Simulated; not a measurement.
# Resistance of the fcc Cu(111) / fcc Pd(111) interface, two mixed layers, 2x2, part 2 of 2

What does intermixing do to the resistance of the fcc Cu(111) / fcc Pd(111) interface, two mixed layers, 2x2? Experiment: current-perpendicular-to-plane resistances of sputtered multilayers at 4.2 K give 2AR = 0.9 ± 0.1 fΩ m² (J. Bass, CPP magnetoresistance of magnetic multilayers: a critical review, arXiv:1511.07387 (2015), Table 10). Those interfaces are textured, rough and intermixed over some layers.

unnamed code; plane-wave DFT, PBE, PAW files; ballistic transport by layer matching (Landauer), zero bias.

So far, transmission per spin nearest the Fermi level: step 2 (transmission: mixed layers, first draw) 1.85.

## (4) Transmission: mixed layers, second draw, draw 5

A second random filling shows the spread between draws.

This step: plane-wave DFT, PBE, PAW files; ballistic transport by layer matching (Landauer), zero bias.

System of this step: fcc Cu(111) / fcc Pd(111) interface, two mixed layers, 2x2. The cell holds 72 atoms: 36 Cu and 36 Pd. Its edges and angles: a = 5.307 Å, b = 5.307 Å, c = 39.153 Å, α = 90.0°, β = 90.0°, γ = 120.0°. It derives from Cu and Pd. Regions: Cu, 36 atoms (34 Cu and 2 Pd); Pd, 36 atoms (2 Cu and 34 Pd). The structure's axis is c.

File input.yaml:

```yaml
crystal:
  lattice:
    - [5.3066666872, 0.0, 0.0]
    - [-2.6533333436, 4.5957081605, 0.0]
    - [0.0, 0.0, 39.1527780353]
  atoms:
    - { symbol: Cu, position: [0.0, 0.0, 0.0255409718] }
    - { symbol: Cu, position: [0.0, 0.5, 0.0255409718] }
    - { symbol: Cu, position: [0.5, 0.0, 0.0255409718] }
    - { symbol: Cu, position: [0.5, 0.5, 0.0255409718] }
    - { symbol: Cu, position: [0.1666666667, 0.3333333333, 0.0750145878] }
    - { symbol: Cu, position: [0.1666666667, 0.8333333333, 0.0750145878] }
    - { symbol: Cu, position: [0.6666666667, 0.3333333333, 0.0750145878] }
    - { symbol: Cu, position: [0.6666666667, 0.8333333333, 0.0750145878] }
    - { symbol: Cu, position: [0.3333333333, 0.1666666667, 0.1244882038] }
    - { symbol: Cu, position: [0.3333333333, 0.6666666667, 0.1244882038] }
    - { symbol: Cu, position: [0.8333333333, 0.1666666667, 0.1244882038] }
    - { symbol: Cu, position: [0.8333333333, 0.6666666667, 0.1244882038] }
    - { symbol: Cu, position: [0.0, 0.0, 0.1739618197] }
    - { symbol: Cu, position: [0.0, 0.5, 0.1739618197] }
    - { symbol: Cu, position: [0.5, 0.0, 0.1739618197] }
    - { symbol: Cu, position: [0.5, 0.5, 0.1739618197] }
    - { symbol: Cu, position: [0.1666666667, 0.3333333333, 0.2234354357] }
    - { symbol: Cu, position: [0.1666666667, 0.8333333333, 0.2234354357] }
    - { symbol: Cu, position: [0.6666666667, 0.3333333333, 0.2234354357] }
    - { symbol: Cu, position: [0.6666666667, 0.8333333333, 0.2234354357] }
    - { symbol: Cu, position: [0.3333333333, 0.1666666667, 0.2729090517] }
    - { symbol: Cu, position: [0.3333333333, 0.6666666667, 0.2729090517] }
    - { symbol: Cu, position: [0.8333333333, 0.1666666667, 0.2729090517] }
    - { symbol: Cu, position: [0.8333333333, 0.6666666667, 0.2729090517] }
    - { symbol: Cu, position: [0.0, 0.0, 0.3223826677] }
    - { symbol: Cu, position: [0.0, 0.5, 0.3223826677] }
    - { symbol: Cu, position: [0.5, 0.0, 0.3223826677] }
    - { symbol: Cu, position: [0.5, 0.5, 0.3223826677] }
    - { symbol: Cu, position: [0.1666666667, 0.3333333333, 0.3718562837] }
    - { symbol: Cu, position: [0.1666666667, 0.8333333333, 0.3718562837] }
    - { symbol: Cu, position: [0.6666666667, 0.3333333333, 0.3718562837] }
    - { symbol: Cu, position: [0.6666666667, 0.8333333333, 0.3718562837] }
    - { symbol: Cu, position: [0.3333333333, 0.1666666667, 0.4213298996] }
    - { symbol: Pd, position: [0.3333333333, 0.6666666667, 0.4213298996] }
    - { symbol: Pd, position: [0.8333333333, 0.1666666667, 0.4213298996] }
    - { symbol: Cu, position: [0.8333333333, 0.6666666667, 0.4213298996] }
    - { symbol: Cu, position: [0.0, 0.0, 0.4768854552] }
    - { symbol: Pd, position: [0.0, 0.5, 0.4768854552] }
    - { symbol: Pd, position: [0.5, 0.0, 0.4768854552] }
    - { symbol: Cu, position: [0.5, 0.5, 0.4768854552] }
    - { symbol: Pd, position: [0.1666666667, 0.3333333333, 0.5385229503] }
    - { symbol: Pd, position: [0.1666666667, 0.8333333333, 0.5385229503] }
    - { symbol: Pd, position: [0.6666666667, 0.3333333333, 0.5385229503] }
    - { symbol: Pd, position: [0.6666666667, 0.8333333333, 0.5385229503] }
    - { symbol: Pd, position: [0.3333333333, 0.1666666667, 0.6001604455] }
    - { symbol: Pd, position: [0.3333333333, 0.6666666667, 0.6001604455] }
    - { symbol: Pd, position: [0.8333333333, 0.1666666667, 0.6001604455] }
    - { symbol: Pd, position: [0.8333333333, 0.6666666667, 0.6001604455] }
    - { symbol: Pd, position: [0.0, 0.0, 0.6617979406] }
    - { symbol: Pd, position: [0.0, 0.5, 0.6617979406] }
    - { symbol: Pd, position: [0.5, 0.0, 0.6617979406] }
    - { symbol: Pd, position: [0.5, 0.5, 0.6617979406] }
    - { symbol: Pd, position: [0.1666666667, 0.3333333333, 0.7234354357] }
    - { symbol: Pd, position: [0.1666666667, 0.8333333333, 0.7234354357] }
    - { symbol: Pd, position: [0.6666666667, 0.3333333333, 0.7234354357] }
    - { symbol: Pd, position: [0.6666666667, 0.8333333333, 0.7234354357] }
    - { symbol: Pd, position: [0.3333333333, 0.1666666667, 0.7850729309] }
    - { symbol: Pd, position: [0.3333333333, 0.6666666667, 0.7850729309] }
    - { symbol: Pd, position: [0.8333333333, 0.1666666667, 0.7850729309] }
    - { symbol: Pd, position: [0.8333333333, 0.6666666667, 0.7850729309] }
    - { symbol: Pd, position: [0.0, 0.0, 0.846710426] }
    - { symbol: Pd, position: [0.0, 0.5, 0.846710426] }
    - { symbol: Pd, position: [0.5, 0.0, 0.846710426] }
    - { symbol: Pd, position: [0.5, 0.5, 0.846710426] }
    - { symbol: Pd, position: [0.1666666667, 0.3333333333, 0.9083479211] }
    - { symbol: Pd, position: [0.1666666667, 0.8333333333, 0.9083479211] }
    - { symbol: Pd, position: [0.6666666667, 0.3333333333, 0.9083479211] }
    - { symbol: Pd, position: [0.6666666667, 0.8333333333, 0.9083479211] }
    - { symbol: Pd, position: [0.3333333333, 0.1666666667, 0.9699854163] }
    - { symbol: Pd, position: [0.3333333333, 0.6666666667, 0.9699854163] }
    - { symbol: Pd, position: [0.8333333333, 0.1666666667, 0.9699854163] }
    - { symbol: Pd, position: [0.8333333333, 0.6666666667, 0.9699854163] }
kpoints:
  mp_grid: { grid: [5, 5, 1] }
hamiltonian:
  xc: pbe
scf:
  occupations: { method: fermi_dirac, width: 0.1 }
output:
  transmission:
    leads: [[12, 16], [52, 56]]
    kmesh: [16, 16]
    e_range: [-0.06, 0.06]
    de: 0.04
  write_potential: true
  write_density: true
  volumetric_format: npy
```

Command:

```console
> dft run input.yaml --threads 4 --pin off --max-ram 15360MiB --backend cpu --events-out ev --progress --plain --runs-dir out
```

Numbers of over 12 decimals in the logs are rounded to 6 here.

Output:

```text
[...]
Crystal: 72 atoms, lattice volume = 954.854 Å³
Basis set: ecut = 420 eV, 18629 PW (Γ)
Bands: 800, of which v1, the nominal top of the filled ones, is band 666 counted from 1 (665 counted from 0)
Symmetry: 4 space group operations
[...]
k-points: 9 of 25 (time reversal used)
[...]
SCF iter   1: F=—  HF=-489528.801070 eV  |F-HF|=—  |Δ(HF+E_count)|=         —  Δρ=2.10e-2  dr2=3.59e2  ethr=1.77e-3  ⟨swp⟩=5.4  Hψ=25290  notcnv=0  defer=538
[...]
SCF iter  14: F=-489527.422976 eV  HF=-489527.422976 eV  |F-HF|=1.85e-8  |Δ(HF+E_count)|=   2.56e-9  Δρ=7.76e-7  dr2=1.82e-8  ethr=7.51e-12  ⟨swp⟩=7.0  Hψ=24115  notcnv=0
SCF 1 converged in 14 iterations: F = -489527.422976 eV  dr2 = 1.82e-8
[...]
transmission: 256 of 2555 steps passed
transmission: 513 of 2555 steps passed
[...]
transmission: 2555 of 2555 steps passed
SCF converged after 14 iterations
Free energy (F): -489527.422976 eV
[...]
Internal energy: -489525.379248 eV  (E = F + TS)
E sigma→0 (E₀):  -489526.401112 eV
Entropy (-TS):   -2.043729 eV (-28.385 meV/atom)
Fermi energy:    18.496209 eV
[...]
--- Band table (eV; the first three rows and the last of 9) ---
  k-point 0: bands = [... 662 lower, 18.8278, 18.8439, 18.8465, 18.8490, 18.8670, 18.8687, 18.8709, 18.8880, ... 130 higher]
  k-point 1: bands = [... 662 lower, 18.5161, 18.5288, 18.5364, 18.5450, 18.5463, 18.5739, 18.5843, 18.6262, ... 130 higher]
  k-point 2: bands = [... 662 lower, 18.3053, 18.3101, 18.3157, 18.3715, 18.3745, 18.4348, 18.4533, 18.4827, ... 130 higher]
  k-point 8: bands = [... 662 lower, 18.3034, 18.3105, 18.3473, 18.3739, 18.3826, 18.4486, 18.4542, 18.4711, ... 130 higher]
--- Transmission ---
  basis      : 211 plane waves across, 35 finite elements along
  points     : 73, standing for a mesh of 16 x 16
[...]
channels       : 3.507812e0 a spin
[...]
channels       : 3.625000e0 a spin
[...]
junction   : crystal 0 to crystal 1, 8.48 to 27.82 Å
    transmission   : 1.904359e0 a spin
[...]
```

Run time: 24 min. Hardware: 4 threads of Arm Neoverse V1, shared host; peak memory 8.7 GiB; 1.5 h of CPU time.

This step gave:

- free energy: -489527.4230 eV
- energy at zero smearing: -489526.4011 eV
- Fermi energy: 18.50 eV
- transmission per spin nearest the Fermi level: 1.904
- step of the lead's potential: 16.9 meV
- step of the upper lead's potential: 2.3 meV

Per spin. Transmission, zone mean against energy, zero at the Fermi level:

```csv
energy (eV),"transmission, zone mean"
-0.0600,1.98
-0.0200,1.90
0.0200,1.88
0.0600,1.83
```

Over the solved energies the transmission per spin lies between 1.83 and 1.98, out of 3.51 channels of the lead on average (up to 3.51).

## (5) Resistance: mixed layers, second draw

This step: plane-wave DFT, PBE, PAW files; ballistic transport by layer matching (Landauer), zero bias; specific resistance of one interface, 1/T less the mean of the leads' 1/N.

This step gave:

```
area resistance                                           : 0.7756 fΩ m²
T over the leads' mean channel count                      : 0.5320
twice the interface resistance (2AR, or 2AR* for magnets) : 1.551 fΩ m²
```

Twice the interface resistance is 1.55 fΩ m² here, against 1.64 in the first run; 53.2 % of the two leads' mean channel count pass, 51.8 % before.

## (6) What came out

```
2AR, mixed layers, first draw                                       : 1.64 fΩ m²
2AR, mixed layers, second draw                                      : 1.55 fΩ m²
twice the interface resistance (2AR, or 2AR* for magnets), measured : 0.9 fΩ m² at 4.2 K (measured, sputtered multilayers; J. Bass, CPP magnetoresistance of magnetic multilayers: a critical review, arXiv:1511.07387 (2015), Table 10)
```

**Reading.** One interface gives 2AR = 1.64 fΩ m² (mixed layers, first draw). The misfit of 7.3 % is shared out in plane at constant volume, which leaves both metals far from their own cubic or hexagonal shape; the values belong to these strained forms. The two draws give 1.6 and 1.6 fΩ m². Against the measured 0.9 fΩ m², mixed layers, first draw gives 1.64, a ratio of 1.8: a clear miss. A misfit of 7.3 % forced into one lattice distorts both Fermi surfaces, while real films relax by dislocations. Earlier muffin-tin calculations for two mixed layers gave 1.6 fΩ m² (same review, Table 14). The formula assumes diffuse scattering between interfaces; layers sit on ideal sites at each metal's own atomic volume.

[Logs are printed without paths, hosts, clocks, repeated set-up lines and the standing remarks that a program may print on its own settings, such as how far it seeks lower states.]

[Hosts, paths, dates, database ids (printed as entryN), source tags and the programs' standing remarks are cut or masked in the printed files.]
